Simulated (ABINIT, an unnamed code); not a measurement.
## Converging GW for KI (Cmcm) in ABINIT

Aim: raise bands and screening cutoff together for KI (Cmcm) and follow gap and time.

Main program and level: ABINIT 10.8.3; LDA and many-body steps on it, plane waves.

### 1. The starting structure

The structure is orthorhombic, space group Cmcm (No. 63). Conventional cell: a = 5.025 Å, b = 8.510 Å, c = 8.677 Å, α = 90.00°, β = 90.00°, γ = 90.00°. K has 6 I at 3.59 to 3.62 Å nearest. Nearest to I lie 6 K at 3.59 to 3.62 Å. Farther neighbours and most contacts between anions are not listed.

The cell and positions are those that the Materials Project relaxed with its own functionals (PBE, PBE+U or r2SCAN), kept fixed. This is not the form that KI usually takes at ambient conditions. Spin-orbit coupling is left out unless a step names it.

### 2. Empty states on the mesh, 3×3×1 mesh, 347 bands

This step: ABINIT 10.8.3; DFT, LDA, plane waves, norm-conserving pseudopotentials.

The sums over transitions need many empty states on a uniform mesh; this step solves for them.

run.abi reads:

```
acell 3*1.0 Angstrom
rprim 
  2.512660000000 -4.255227000000 0.000000000000
  2.512660000000 4.255227000000 0.000000000000
  0.000000000000 0.000000000000 8.676589000000
ntypat 2
znucl 19 53
natom 4
typat 1 1 2 2
xred 
  0.500000000000 0.500000000000 0.500000000000
  0.500000000000 0.500000000000 0.000000000000
  0.840230000000 0.159770000000 0.250000000000
  0.159770000000 0.840230000000 0.750000000000
pp_dirpath "pseudos"
pseudos "K.upf, I.upf"
ecut 32
ngkpt 3 3 1
nshiftk 1
shiftk 0 0 0
kptopt 1
chksymbreak 0
iscf -2
irdden 1
istwfk *1
nband 347
nbdbuf 30
tolwfr 1e-09
nstep 60
prtvol 0
indata_prefix "in"
outdata_prefix "out"
tmpdata_prefix "tmp"
```

Run with:

```bash
$ OMP_NUM_THREADS=1 mpirun -n 4 abinit run.abi > log
```

Numbers of over 12 decimals in the logs are rounded to 6 here.

The log of the run:

```text
.Version 10.8.3 of ABINIT. v10.8.2 released Aug 2026.

 Symmetries : space group Cm c m (# 63); Bravais oC (1-face-center ortho.)
[... echo of the input left out ...]
== DATASET  1 ==================================================================
-   mpi_nproc: 4, omp_nthreads: 1 (-1 if OMP is not activated)

--- !DatasetInfo
iteration_state: {dtset: 1, }
dimensions: {natom: 4, nkpt: 4, mband: 347, nsppol: 1, nspinor: 1, nspden: 1, mpw: 10852, }
cutoff_energies: {ecut:  32.0, pawecutdg:  -1.0, }
[...]
2.80825    2.83060    2.83496    2.83798    2.84030    2.84941    2.85375    2.88516
   2.89121    2.89133    2.90509    2.90813    2.92355    2.92511    2.94231    2.94653
   2.95025    2.95606    2.97348
 prteigrs : prtvol=0 or 1, do not print more k-points.

== END DATASET(S) ==============================================================
================================================================================

 -outvars: echo values of variables after computation  --------
            nband         347
             nkpt           4
          spgroup          63
 [... the other variables as echoed above ...]

 Calculation completed.
```

Run time: 4.1 min. Hardware: 4 MPI ranks of Arm Neoverse V1, shared host; peak memory 0.66 GiB; 16 min of CPU time.

This step gave:

| Item | Value |
| --- | --- |
| gap | 3.387 eV |
| k of the valence top | 0, 0, 0 |
| k of the conduction bottom | 0, 0, 0 |
| least direct gap | 3.387 eV |
| k points computed | 4 |
| lowest point of the top converged band, above the valence top | 75.0553 eV |

On this mesh the gap is 3.387 eV.

The density comes from a self-consistent run that is not shown.

### 3. Screening, 3×3×1 mesh, 53 bands, screening to 62.6 eV

The RPA dielectric matrix is built and inverted for each q.

This step: RPA screening on LDA, plane waves, norm-conserving pseudopotentials.

run.abi: that of step 2 with these lines changed.

```diff
@@ -22,10 +22,11 @@
 chksymbreak 0
-iscf -2
-irdden 1
 istwfk *1
-nband 347
-nbdbuf 30
-tolwfr 1e-09
-nstep 60
-prtvol 0
+occopt 1
+irdwfk 1
+optdriver 3
+nband 53
+ecuteps 2.3
+inclvkb 2
+awtr 1
+symchi 1
 indata_prefix "in"
```

The log of the run:

```text
.Version 10.8.3 of ABINIT. v10.8.2 released Aug 2026.

 Symmetries : space group Cm c m (# 63); Bravais oC (1-face-center ortho.)
[... echo of the input left out ...]
== DATASET  1 ==================================================================
-   mpi_nproc: 4, omp_nthreads: 1 (-1 if OMP is not activated)

--- !DatasetInfo
iteration_state: {dtset: 1, }
dimensions: {natom: 4, nkpt: 4, mband: 53, nsppol: 1, nspinor: 1, nspden: 1, mpw: 10852, }
cutoff_energies: {ecut:  32.0, pawecutdg:  -1.0, }
electrons: {nelect:   3.20000000E+01, charge:   0.00000000E+00, occopt:   1.00000000E+00, tsmear:   1.00000000E-02, }

 SCREENING: Calculation of the susceptibility and dielectric matrices

 Based on a program developped by R.W. Godby, V. Olevano, G. Onida, and L. Reining.
 Incorporated in ABINIT by V. Olevano, G.-M. Rignanese, and M. Torrent.
.Using double precision arithmetic ; gwpc =  8

[... cell and pseudopotentials left out ...]
--------------------------------------------------------------------------------

 ==== K-mesh for the wavefunctions ====
 Number of points in the irreducible wedge :     4
[... list of points left out ...]
 Together with  8 symmetry operations and time-reversal symmetry
 yields     9 points in the full Brillouin Zone.

 ==== Q-mesh for the screening function ====
 Number of points in the irreducible wedge :     4
[... list of points left out ...]
 Together with  8 symmetry operations and time-reversal symmetry
 yields     9 points in the full Brillouin Zone.

 setmesh: FFT mesh size selected  =    27x   27x   54
          total number of points  =        39366

 vcoul_init : cutoff-mode = AUXILIARY_FUNCTION
 q-points for optical limit:   1
     1)      0.000010    0.000020    0.000030

- screening: taking advantage of time-reversal symmetry
- Maximum band index for partially occupied states nbvw = 16
- Remaining bands to be divided among processors   nbcw = 37
- Number of bands treated by each node ~9

 Number of electrons calculated from density =   32.0000; Expected =   32.0000
 average of density, n =  0.025557
 r_s =    2.1060
 omega_plasma =   15.4211 [eV]

 calculating chi0 at frequencies [eV] :
  1    0.000000E+00    0.000000E+00
  2    0.000000E+00    1.542107E+01

--------------------------------------------------------------------------------
  q-point number  1        q = ( 0.000000, 0.000000, 0.000000) [r.l.u.]
--------------------------------------------------------------------------------
[... chi0 elements left out ...]
 For q-point:  0.000010 0.000020 0.000030
  dielectric constant =   2.9095
  dielectric constant without local fields =   3.5282

  Average fulfillment of the sum rule on Im[epsilon] for q-point    1 :     52.22  [%]
[... wings left out ...]
  q-point number  2        q = ( 0.333333, 0.000000, 0.000000) [r.l.u.]
--------------------------------------------------------------------------------
[... chi0 elements left out ...]
  Average fulfillment of the sum rule on Im[epsilon] for q-point    2 :     60.58  [%]

 [... 2 further q-points ...]
```

The job ended after 10 s (4 MPI ranks; peak memory 0.77 GiB).

Numbers from this step:

| Property | Result |
| --- | --- |
| ε∞ with local fields, on this mesh, along the program's q direction | 2.909 |
| the same without local fields | 3.528 |
| plasma frequency | 15.42 eV |
| plane waves in the screening matrix | 209 |

Local fields lower ε∞ by 18 %. On a Γ-centred mesh this coarse the value itself is usually too large, while a short band sum pulls it down.

### 4. 53 bands, 62.6 eV

The self-energy is evaluated for the states that the input lists, and the levels follow from it, in one-shot runs by the linearised quasiparticle equation.

This step: G0W0 on LDA, plane waves, norm-conserving pseudopotentials.

run.abi: that of step 3 with these lines changed.

```diff
@@ -25,8 +25,15 @@
 irdwfk 1
-optdriver 3
+optdriver 4
 nband 53
+gwcalctyp 0
+ecutsigx 32
+symsigma 1
+nkptgw 1
+kptgw 
+  0.0000000000 0.0000000000 0.0000000000
+bdgw 
+  15 18
 ecuteps 2.3
-inclvkb 2
-awtr 1
-symchi 1
+irdscr 1
+ppmodel 1
 indata_prefix "in"
```

The log of the run:

```text
.Version 10.8.3 of ABINIT. v10.8.2 released Aug 2026.

 Symmetries : space group Cm c m (# 63); Bravais oC (1-face-center ortho.)
[... echo of the input left out ...]
== DATASET  1 ==================================================================
-   mpi_nproc: 4, omp_nthreads: 1 (-1 if OMP is not activated)

--- !DatasetInfo
iteration_state: {dtset: 1, }
dimensions: {natom: 4, nkpt: 4, mband: 53, nsppol: 1, nspinor: 1, nspden: 1, mpw: 10852, }
cutoff_energies: {ecut:  32.0, pawecutdg:  -1.0, }
electrons: {nelect:   3.20000000E+01, charge:   0.00000000E+00, occopt:   1.00000000E+00, tsmear:   1.00000000E-02, }

 SIGMA: Calculation of the GW corrections

 Based on a program developped by R.W. Godby, V. Olevano, G. Onida, and L. Reining.
 Incorporated in ABINIT by V. Olevano, G.-M. Rignanese, and M. Torrent.
.Using double precision arithmetic ; gwpc =  8

[... cell and pseudopotentials left out ...]
--------------------------------------------------------------------------------

 ==== K-mesh for the wavefunctions ====
 Number of points in the irreducible wedge :     4
[... list of points left out ...]
 Together with  8 symmetry operations and time-reversal symmetry
 yields     9 points in the full Brillouin Zone.

 ==== Q-mesh for screening function ====
 Number of points in the irreducible wedge :     4
[... list of points left out ...]
 Together with  8 symmetry operations and time-reversal symmetry
 yields     9 points in the full Brillouin Zone.

 vcoul_init : cutoff-mode = AUXILIARY_FUNCTION
 q-points for optical limit:   1
     1)      0.000010    0.000020    0.000030
 setmesh: FFT mesh size selected  =    45x   45x   90
          total number of points  =       182250

 Number of electrons calculated from density =   32.0000; Expected =   32.0000
 average of density, n =  0.025557
 r_s =    2.1060
 omega_plasma =   15.4211 [eV]

 === KS Band Gaps ===
  >>>> For spin  1
   Minimum direct gap =   3.3866 [eV], located at k-point      :   0.0000  0.0000  0.0000
   Fundamental gap    =   3.3866 [eV], Top of valence bands at :   0.0000  0.0000  0.0000
                                       Bottom of conduction at :   0.0000  0.0000  0.0000
 SIGMA fundamental parameters:
 PLASMON POLE MODEL  1
 number of plane-waves for SigmaX                10785
 number of plane-waves for SigmaC and W            209
 number of plane-waves for wavefunctions         10785
 number of bands                                    53
 number of independent spin polarizations            1
 number of spinorial components                      1
 number of k-points in IBZ                           4
 number of q-points in IBZ                           4
 number of symmetry operations                       8
 number of k-points in BZ                            9
 number of q-points in BZ                            9
 number of frequencies for dSigma/dE                 9
 frequency step for dSigma/dE [eV]                0.25
 number of omega for Sigma on real axis              0
 max omega for Sigma on real axis  [eV]           0.00
 zcut for avoiding poles [eV]                     0.10

 EPSILON^-1 parameters (SCR file):
 dimension of the eps^-1 matrix on file            209
 dimension of the eps^-1 matrix used               209
 number of plane-waves for wavefunctions         10785
 number of bands                                    53
 number of q-points in IBZ                           4
 number of frequencies                               2
 number of real frequencies                          1
 number of imag frequencies                          1

 matrix elements of self-energy operator (all in [eV])

 Perturbative Calculation

--- !SelfEnergy_ee
iteration_state: {dtset: 1, }
kpoint     : [   0.000,    0.000,    0.000, ]
spin       : 1
KS_gap     :    3.387
QP_gap     :    5.415
Delta_QP_KS:    2.028
data: !SigmaeeData |
     Band     E0 <VxcDFT>   SigX SigC(E0)      Z dSigC/dE  Sig(E)    E-E0       E
       15  -0.300 -11.028 -14.079   2.195   0.815  -0.227 -11.726  -0.698  -0.998
       16  -0.235 -11.039 -14.083   2.207   0.816  -0.225 -11.722  -0.683  -0.918
       17   3.152  -6.784  -2.828  -2.376   0.851  -0.175  -5.439   1.345   4.496
       18   4.942  -6.642  -2.781  -2.304   0.849  -0.177  -5.320   1.322   6.264

== END DATASET(S) ==============================================================
================================================================================

 -outvars: echo values of variables after computation  --------
           etotal      0.0000000000E+00
            nband          53
             nkpt           4
          spgroup          63
 [... the other variables as echoed above ...]

 Calculation completed.
```

Elapsed: 4 s, on 4 MPI ranks; peak memory 0.61 GiB; 16 s of CPU time.

Numbers from this step:

```
G0W0 gap on the points computed              : 5.414 eV
starting gap on the mesh                     : 3.387 eV
k of the valence top                         : 0, 0, 0
k of the conduction bottom                   : 0, 0, 0
Z at the valence top                         : 0.816
Z at the conduction bottom                   : 0.851
least direct G0W0 gap on the computed points : 5.414 eV
```

The gap on the mesh goes from 3.39 eV to 5.41 eV, a correction of +2.03 eV.

### 5. Screening, 3×3×1 mesh, 138 bands, screening to 114.3 eV

This step: RPA screening on LDA, plane waves, norm-conserving pseudopotentials.

run.abi: that of step 4 with these lines changed.

```diff
@@ -25,15 +25,8 @@
 irdwfk 1
-optdriver 4
-nband 53
-gwcalctyp 0
-ecutsigx 32
-symsigma 1
-nkptgw 1
-kptgw 
-  0.0000000000 0.0000000000 0.0000000000
-bdgw 
-  15 18
-ecuteps 2.3
-irdscr 1
-ppmodel 1
+optdriver 3
+nband 138
+ecuteps 4.2
+inclvkb 2
+awtr 1
+symchi 1
 indata_prefix "in"
```

The log of the run:

```text
.Version 10.8.3 of ABINIT. v10.8.2 released Aug 2026.

 Symmetries : space group Cm c m (# 63); Bravais oC (1-face-center ortho.)
[... echo of the input left out ...]
== DATASET  1 ==================================================================
-   mpi_nproc: 4, omp_nthreads: 1 (-1 if OMP is not activated)

--- !DatasetInfo
iteration_state: {dtset: 1, }
dimensions: {natom: 4, nkpt: 4, mband: 138, nsppol: 1, nspinor: 1, nspden: 1, mpw: 10852, }
cutoff_energies: {ecut:  32.0, pawecutdg:  -1.0, }
electrons: {nelect:   3.20000000E+01, charge:   0.00000000E+00, occopt:   1.00000000E+00, tsmear:   1.00000000E-02, }

 SCREENING: Calculation of the susceptibility and dielectric matrices

 Based on a program developped by R.W. Godby, V. Olevano, G. Onida, and L. Reining.
 Incorporated in ABINIT by V. Olevano, G.-M. Rignanese, and M. Torrent.
.Using double precision arithmetic ; gwpc =  8

[... cell and pseudopotentials left out ...]
--------------------------------------------------------------------------------

 ==== K-mesh for the wavefunctions ====
 Number of points in the irreducible wedge :     4
[... list of points left out ...]
 Together with  8 symmetry operations and time-reversal symmetry
 yields     9 points in the full Brillouin Zone.

 ==== Q-mesh for the screening function ====
 Number of points in the irreducible wedge :     4
[... list of points left out ...]
 Together with  8 symmetry operations and time-reversal symmetry
 yields     9 points in the full Brillouin Zone.

 setmesh: FFT mesh size selected  =    30x   30x   60
          total number of points  =        54000

 vcoul_init : cutoff-mode = AUXILIARY_FUNCTION
 q-points for optical limit:   1
     1)      0.000010    0.000020    0.000030

- screening: taking advantage of time-reversal symmetry
- Maximum band index for partially occupied states nbvw = 16
- Remaining bands to be divided among processors   nbcw = 122
- Number of bands treated by each node ~30

 Number of electrons calculated from density =   32.0000; Expected =   32.0000
 average of density, n =  0.025557
 r_s =    2.1060
 omega_plasma =   15.4211 [eV]

 calculating chi0 at frequencies [eV] :
  1    0.000000E+00    0.000000E+00
  2    0.000000E+00    1.542107E+01

--------------------------------------------------------------------------------
  q-point number  1        q = ( 0.000000, 0.000000, 0.000000) [r.l.u.]
--------------------------------------------------------------------------------
[... chi0 elements left out ...]
 For q-point:  0.000010 0.000020 0.000030
  dielectric constant =   2.9171
  dielectric constant without local fields =   3.5519

  Average fulfillment of the sum rule on Im[epsilon] for q-point    1 :     74.15  [%]
[... wings left out ...]
  q-point number  2        q = ( 0.333333, 0.000000, 0.000000) [r.l.u.]
--------------------------------------------------------------------------------
[... chi0 elements left out ...]
  Average fulfillment of the sum rule on Im[epsilon] for q-point    2 :     78.24  [%]

 [... 2 further q-points ...]
```

Run time: 33 s. Hardware: 4 MPI ranks; peak memory 1.2 GiB.

This step gave:

```yaml
eps_infinity_with_local_fields_on_this_mesh_along_the_program_s_q_direction: 2.917
the_same_without_local_fields: 3.552
plasma_frequency: 15.42 eV
plane_waves_in_the_screening_matrix: 533
```

(Part 1 of 2 ends here.)

[Paths, hosts, dates, memory and timing lines, banners, echoed tables and standing remarks are left out of the program output.]

[Logs are printed without paths, hosts, clocks, repeated set-up lines and the standing remarks that a program may print on its own settings, such as how far it seeks lower states.]

[Runs of the session that timed out or met a known fault of the program may be left out.]

[Hosts, paths, dates, database ids (printed as entryN), source tags and the programs' standing remarks are cut or masked in the printed files.]

[G0W0 gaps are taken among the corrected bands and points alone; a level outside them can change the order at an edge.]

[Where the unnamed code stands beside ABINIT at settings called matched, ABINIT's density can come from a denser mesh and the files from another edition; pairs whose starting gaps differed by over 0.03 eV were left out, so agreement reads better than it is.]
